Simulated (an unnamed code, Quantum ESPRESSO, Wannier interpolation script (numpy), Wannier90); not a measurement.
# ZrH: intrinsic spin Hall effect, part 2 of 3

Wanted: a Wannier model of ZrH with spin–orbit coupling and its spin Hall conductivity.

Quantum ESPRESSO and Wannier90; PBE, plane waves, spinors with spin–orbit coupling; Wannier interpolation.

So far. Step 2 (The state with spin–orbit coupling): The run, held to time reversal, converged; its Fermi energy lies at 12.17 eV on this program's zero.

**7. Check of the interpolation**

Level of this step: PBE plane-wave DFT on spinors with spin-orbit coupling, PseudoDojo norm-conserving fully relativistic potentials; Wannier interpolation (Wannier90).

Before any sum the model is held against the path.

Input file w.win:

```
(the same file with)
geninterp = true
```

Started as:

```sh
$ OMP_NUM_THREADS=1 postw90.x w > geninterp.out
```

The program printed:

```text
[excerpt: banners, tables of k-points and intermediate centres left out]
                                    SYSTEM
                                    ------
                              Lattice Vectors (Ang)
                    a_1    -1.643908   1.643908   2.504399
                    a_2     1.643908  -1.643908   2.504399
                    a_3     1.643908   1.643908  -2.504399
                   Unit Cell Volume:      27.07189  (Ang^3)
                        Reciprocal-Space Vectors (Ang^-1)
                    b_1    -0.000000   1.911051   1.254430
                    b_2     1.911051  -0.000000   1.254430
                    b_3     1.911051   1.911051  -0.000000
 *----------------------------------------------------------------------------*
 |   Site       Fractional Coordinate          Cartesian Coordinate (Ang)     |
 +----------------------------------------------------------------------------+
 | zr   1   0.00000   0.00000   0.00000   |    0.00000   0.00000   0.00000    |
 | h    1   0.75000   0.25000   0.50000   |    0.00000   1.64391   1.25220    |
 *----------------------------------------------------------------------------*
 *-------------------------------- POSTW90 -----------------------------------*
 |  Number of Wannier Functions               :                20             |
 |  Number of electrons per state             :                 1             |
 |  Scissor shift applied to conduction bands :             0.000             |
 |  Number of valence bands                   :       not defined             |
 |  Fermi energy (eV)                         :             0.000             |
 |  Output verbosity (1=low, 5=high)          :                 1             |
 |  Timing Level (1=low, 5=high)              :                 1             |
[... cut ...]
 *----------------------------------------------------------------------------*
 *----------------------------------------------------------------------------*
 *------------------------Generic Band Interpolation--------------------------*
 |  Compute Properties at given k-points      :                 T             |
 |  Calculate band gradients                  :                 F             |
 |  Write data into a single file             :                 T             |
 *----------------------------------------------------------------------------*
 *---------------------------------- K-MESH ----------------------------------*
 +----------------------------------------------------------------------------+
 |                    Distance to Nearest-Neighbour Shells                    |
 |                    ------------------------------------                    |
 |          Shell             Distance (Ang^-1)          Multiplicity         |
 |          -----             -----------------          ------------         |
 +----------------------------------------------------------------------------+
 | The b-vectors are chosen automatically                                     |
 | The following shells are used:                       1,  2                 |
 +----------------------------------------------------------------------------+
 |                        Shell   # Nearest-Neighbours                        |
 |                        -----   --------------------                        |
 |                          1               8                                 |
 |                          2               2                                 |
 +----------------------------------------------------------------------------+
 | Completeness relation is fully satisfied [Eq. (B1), PRB 56, 12847 (1997)]  |
 +----------------------------------------------------------------------------+
 |                  b_k Vectors (Ang^-1) and Weights (Ang^2)                  |
 |                  ----------------------------------------                  |
 |            No.         b_k(x)      b_k(y)      b_k(z)        w_b           |
 |            ---        --------------------------------     --------        |
 +----------------------------------------------------------------------------+
 |                           b_k Directions (Ang^-1)                          |
 |                           -----------------------                          |
 |            No.           x           y           z                         |
 |            ---        --------------------------------                     |
 +----------------------------------------------------------------------------+
 Reading restart information from file w.chk :
 written on   at 22:33:13 ... done
 *---------------------------------------------------------------------------*
 |                      Generic Band Interpolation routines                  |
 *---------------------------------------------------------------------------*
 |                                All done.                                  |
 *---------------------------------------------------------------------------*
 *===========================================================================*
 *===========================================================================*
 All done: postw90 exiting
```

Wannier model against the run's bands. The electronic bands at the labelled points (eV, zero at the Fermi level; # counts the bands kept):

| point | #1 | #2 | #3 | #4 | #5 | #6 | #7 | #8 |
| --- | --- | --- | --- | --- | --- | --- | --- | --- |
| Γ | -7.84 | -7.84 | 0.17 | 0.17 | 0.79 | 0.79 | 0.84 | 0.84 |
| halfway | -6.33 | -6.33 | -1.73 | -1.73 | 1.01 | 1.01 | 1.69 | 1.71 |
| X | -5.48 | -5.48 | -2.62 | -2.62 | 0.71 | 0.71 | 4.19 | 4.19 |
| halfway | -5.40 | -5.34 | -2.24 | -2.24 | 0.19 | 0.20 | 2.92 | 2.92 |
| P | -5.28 | -5.20 | -1.68 | -1.68 | -0.26 | -0.23 | 1.66 | 1.66 |
| halfway | -5.60 | -5.53 | -0.98 | -0.96 | -0.34 | -0.31 | 1.36 | 1.38 |
| N | -6.01 | -6.01 | -0.44 | -0.44 | 0.23 | 0.23 | 0.95 | 0.95 |
| halfway | -6.75 | -6.75 | -1.01 | -1.01 | 0.59 | 0.59 | 1.25 | 1.25 |
| Γ | -7.84 | -7.84 | 0.17 | 0.17 | 0.79 | 0.79 | 0.84 | 0.84 |
| halfway | -6.46 | -6.46 | -1.84 | -1.84 | 0.39 | 0.39 | 2.08 | 2.08 |
| M | -5.35 | -5.35 | -2.69 | -2.69 | 0.00 | 0.00 | 4.43 | 4.43 |

The same for DFT:

| point | #1 | #2 | #3 | #4 | #5 | #6 | #7 | #8 |
| --- | --- | --- | --- | --- | --- | --- | --- | --- |
| Γ | -7.84 | -7.84 | 0.17 | 0.17 | 0.79 | 0.79 | 0.84 | 0.84 |
| X | -5.48 | -5.48 | -2.62 | -2.62 | 0.71 | 0.71 | 4.19 | 4.19 |
| P | -5.29 | -5.21 | -1.70 | -1.70 | -0.26 | -0.23 | 1.70 | 1.71 |
| N | -6.01 | -6.01 | -0.44 | -0.44 | 0.23 | 0.23 | 0.95 | 0.95 |
| Γ | -7.84 | -7.84 | 0.17 | 0.17 | 0.79 | 0.79 | 0.84 | 0.84 |
| M | -5.35 | -5.35 | -2.69 | -2.69 | 0.00 | 0.00 | 4.43 | 4.43 |

Numbers from this step:

```yaml
miss_along_the_path_near_the_fermi_energy_r_m_s: 0.0055 eV
miss_along_the_path_near_the_fermi_energy_largest: 0.0273 eV
```

**8. Interpolation on dense meshes**

Now the model is summed over the zone. Several meshes show the convergence; the finer ones use the symmetry of the state to skip equivalent points.

A script takes Wannier90's subspace and gauge as they are, with no iterations of its own, and reads the exact spin matrices. Pairs of states closer than 0.02 eV are damped in the spin and orbital sums (the key broadening serves the optics alone). Meshes are rounded to multiples of the Wannier mesh, and the results are averaged over the point group, which imposes its zeros and equalities. 

Input file berry.in:

```
seed = w
model = wannier90
reduce_mesh = true
fermi_energy = 12.16952
temperature = 300
threads = 2
electrons = 5
meshes = 30 30 30  66 66 66  96 96 96
outer_window = 4.13 43.36
frozen_window = 4.13 15.17
broadening = 0.1
plane = -0.0 -0.5 -0.5  0 1 0  0 0 1
plane_points = 61
node_window = 0.2
node_mesh = 14
```

Started as:

```sh
$ python berry.py berry.in
```

The program printed:

```text
Wannier interpolation of Berry-phase quantities

 bands 42, functions 20, k-points 216 (6 6 6), neighbours 10
 states in the outer window: 36 to 40; frozen: 6 to 12
 subspace: Omega_I = 22.2164 A^2 [...]; least singular value of the projections 5.71e-02; [...]; share on the trial orbitals 0.9691
 total spread 26.8897 A^2
   n      centre (A)                     spread (A^2)
   1   -0.0329   -0.0127    0.9226     1.4850
   2    0.0096    0.0286   -0.9230     1.4855
   3    0.0108    0.0427   -0.9220     1.4847
   4   -0.0324   -0.0090    0.9230     1.4843
   5    0.6630    0.6508    0.0312     1.5135
   6    0.6625    0.6525    0.0260     1.5135
[...]
sums are averaged over 16 operations of the point group (8 with time reversal)
 Fermi level of the model for 5 electrons at 300 K: 12.1503 eV (-19 meV from the typed one)
 model ready after 8 s

 anomalous Hall conductivity at the Fermi level (S/cm)
   mesh            T = 0: yz          zx          xy    |  T: yz          zx          xy       seconds   points summed
   30   30   30          0.0         0.0         0.0  |         0.0         0.0         0.0      10.2     27000
   66   66   66          0.0         0.0         0.0  |         0.0         0.0         0.0      10.5     27216
   96   96   96          0.0         0.0         0.0  |         0.0         0.0         0.0      28.2     75384
 mesh 30 30 30: spin Hall z:xy x:yz y:zx     -60.5    -120.1    -116.4; orbital    3116.4    2341.1    3107.2; Nernst   0.000   0.000   0.000
 mesh 66 66 66: spin Hall z:xy x:yz y:zx     -61.8    -120.3    -117.1; orbital    3116.2    2341.6    3107.0; Nernst   0.000   0.000   0.000
 mesh 96 96 96: spin Hall z:xy x:yz y:zx     -60.4    -120.3    -115.6; orbital    3116.2    2341.7    3107.0; Nernst   0.000   0.000   0.000
 largest part removed by the averaging on the shifted mesh 30 30 30 (noise of model and mesh): ahc 1, shc 3, ohc 2

 at the Fermi level, T = 300 K: states below 5.000, density of states 1.446 /eV a cell
[...]
plasma energies xx yy zz (eV):    4.010    4.010    5.333
[...]
spin Hall conductivity ((hbar/e) S/cm); rows current, columns field
   x         0.0        0.0        0.0
             0.0        0.0     -120.3
             0.0      115.6        0.0
   y         0.0        0.0      120.3
             0.0        0.0        0.0
          -115.6        0.0        0.0
   z         0.0      -60.4        0.0
            60.4        0.0        0.0
             0.0        0.0        0.0
 orbital (atom-centred) Hall conductivity ((hbar/e) S/cm); rows current, columns field
   x         0.0        0.0        0.0
             0.0        0.0     2341.7
             0.0    -3107.0        0.0
   y         0.0        0.0    -2341.7
             0.0        0.0        0.0
          3107.0        0.0        0.0
   z         0.0     3116.2        0.0
         -3116.2        0.0        0.0
             0.0        0.0        0.0
 Berry curvature dipole D_ab:   0.0000  -0.0341   0.0000  -0.0341   0.0000   0.0000   0.0000   0.0000   0.0000

[...]
curvature map on 61 x 61 points: largest |Omega| x y z (A^2)       14.2       19.1        7.7

 touching points of neighbouring bands within 0.2 eV: 5 found (2 s; the search isn't exhaustive)
    k (fractional)              lower band  E-EF (eV)  Chern number
   0.0000   0.0000   0.0000        3       0.192 line or unresolved
  -0.3039  -0.3005   0.3022        5       0.048 line or unresolved
   0.2917   0.2917  -0.2901        5       0.105 line or unresolved
  -0.3333  -0.3333   0.3333        5      -0.068 line or unresolved
  -0.4995  -0.4995   0.4995        5       0.016 line or unresolved

 done after 61 s
```

Elapsed: 62 s, on 2 threads; peak memory 0.34 GiB; 1.9 min of CPU time.

The model follows the run's bands within 1.5 eV of the Fermi energy to 5.5 meV r.m.s. and 27 meV at worst, inside the 50 and 400 meV that were set as limits.

On the meshes from coarse to fine the spin Hall component z:xy at 300 K reads -60, -62 and -60 (hbar/e) S/cm. The last step changes it by about 2 %, so at the Fermi energy the sum has settled for this model.

T = 300 K, mesh [96, 96, 96]. The spin Hall conductivity by shift of the Fermi energy, zero at the neutral filling; values in (hbar/e) S/cm:

| shift of the Fermi energy (eV) | z:xy | x:yz | y:zx |
| --- | --- | --- | --- |
| -1.50 | 74.2 | 92.8 | 42.9 |
| -1.40 | 82.5 | 102 | 48 |
| -1.35 | 85.5 | 103 | 52.7 |
| -1.25 | 88.4 | 104 | 61.3 |
| -1.20 | 87.9 | 105 | 62.3 |
| -1.10 | 85.6 | 111 | 48.7 |
| -1.00 | 87 | 123 | 34.8 |
| -0.95 | 97.1 | 130 | 31.6 |
| -0.85 | 148 | 116 | 28.8 |
| -0.75 | 43 | 83.9 | 48 |
| -0.70 | 0.2 | 65.7 | 51.8 |
| -0.60 | -59.5 | 2.8 | 33.8 |
| -0.55 | -87.2 | -36.4 | 17.7 |
| -0.45 | -131 | -95.5 | -26.4 |
| -0.35 | -142 | -112 | -70.9 |
| -0.30 | -138 | -117 | -86.2 |
| -0.20 | -115 | -121 | -103 |
| -0.10 | -81.7 | -119 | -110 |
| -0.05 | -68.4 | -119 | -112 |
| 0.00 | -60.4 | -120 | -116 |
| 0.05 | -58.6 | -124 | -121 |
| 0.10 | -60.4 | -130 | -129 |
| 0.20 | -68.7 | -156 | -160 |
| 0.30 | -94.6 | -234 | -250 |
| 0.35 | -127 | -245 | -265 |
| 0.45 | -251 | -279 | -298 |
| 0.55 | -414 | -383 | -394 |
| 0.60 | -469 | -405 | -421 |
| 0.70 | -524 | -404 | -440 |
| 0.75 | -557 | -408 | -452 |
| 0.85 | -622 | -442 | -505 |
| 0.95 | -562 | -547 | -622 |
| 1.00 | -523 | -576 | -659 |
| 1.10 | -452 | -410 | -487 |
| 1.20 | -388 | -221 | -296 |
| 1.25 | -375 | -174 | -252 |
| 1.35 | -320 | -113 | -184 |
| 1.40 | -238 | -90.8 | -157 |
| 1.50 | -77.6 | -78.5 | -136 |

The orbital current is built from atom-centred L of all projected shells; its size, and at times its sign, hang on that choice and on the model.

T = 300 K, mesh [96, 96, 96]. Table of orbital Hall conductivity by shift of the Fermi energy, zero at the neutral filling; values in (hbar/e) S/cm:

| shift of the Fermi energy (eV) | z:xy | x:yz | y:zx |
| --- | --- | --- | --- |
| -1.50 | 906 | 933 | 864 |
| -1.35 | 1208 | 1183 | 1131 |
| -1.20 | 1562 | 1472 | 1450 |
| -1.05 | 1931 | 1808 | 1789 |
| -0.95 | 2168 | 2029 | 1987 |
| -0.80 | 2773 | 2372 | 2108 |
| -0.65 | 2870 | 2520 | 2227 |
| -0.50 | 2882 | 2514 | 2523 |
| -0.35 | 2911 | 2268 | 2807 |
| -0.20 | 2986 | 2176 | 2947 |
| -0.05 | 3081 | 2278 | 3064 |
| 0.00 | 3116 | 2342 | 3107 |
| 0.05 | 3155 | 2415 | 3153 |
| 0.20 | 3305 | 2669 | 3323 |
| 0.35 | 3506 | 3014 | 3553 |
| 0.50 | 3721 | 3349 | 3828 |
| 0.65 | 3912 | 3638 | 4020 |
| 0.80 | 4011 | 3830 | 4074 |
| 0.95 | 4147 | 3931 | 4099 |
| 1.05 | 4281 | 3987 | 4089 |
| 1.20 | 4339 | 4074 | 4169 |
| 1.35 | 4275 | 4053 | 4242 |
| 1.50 | 4239 | 4007 | 4271 |

Sign(Ω) log10(1 + |Ω|/Å²), Ω along y of the filled states over k along [0.0, 1.0, 0.0] and k along [0.0, 0.0, 1.0].

Ten even steps from '0' (-0.64) to '9' (0.64), each cell a mean:
```
532001466555555444433332379876
654211112345554444433344323576
666432222234444444333346543225
567653322233444444333356655433
477765432223344554443466665543
467776643222334555555666655444
367777765322234455666676654333
676667776642012345556677876555
666566677664200134455566787766
445555666665555444444455666644
334444556653445556644445556654
543344455553344445643344555566
553333445555555444433333444455
332212334445568997533223333333
434321223344456789753322233323
666543323333445567776432222236
555443333444444566777653322235
654433334655544556677765432225
665443346666555555667776643234
477654356666555555567777765333
324676556665555544456688887543
321026766665555444444335899764
```
Columns: k along [0.0, 1.0, 0.0] from -0.5 to 0.5; rows upwards: k along [0.0, 0.0, 1.0] from -0.5 to 0.5.

Touching points found near the Fermi energy:

| k1 | k2 | k3 | lower band of the model | E - EF (eV) | Chern number (0: line or unresolved) |
| --- | --- | --- | --- | --- | --- |
| 0 | 0 | 0 | 3 | 0.192 | 0 |
| -0.3039 | -0.3005 | 0.3022 | 5 | 0.048 | 0 |
| 0.2917 | 0.2917 | -0.2901 | 5 | 0.105 | 0 |
| -0.3333 | -0.3333 | 0.3333 | 5 | -0.068 | 0 |
| -0.4995 | -0.4995 | 0.4995 | 5 | 0.016 | 0 |

[end of part 2 of 3]

[Logs and program files are shortened in this print: banners, set-up blocks, solver, clock and traceback lines can be left out without a mark of their own.]

[Logs are printed without paths, hosts, clocks, repeated set-up lines and the standing remarks that a program may print on its own settings, such as how far it seeks lower states.]

[Hosts, paths, dates, database ids (printed as entryN), source tags and the programs' standing remarks are cut or masked in the printed files.]

[Where a cell is said to come from a database of computed structures, the database is the Materials Project.]

[Lattice constants of own cells that a recipe calls measured were typed without a cited source.]

[This study's Quantum ESPRESSO runs used version 7.5.]
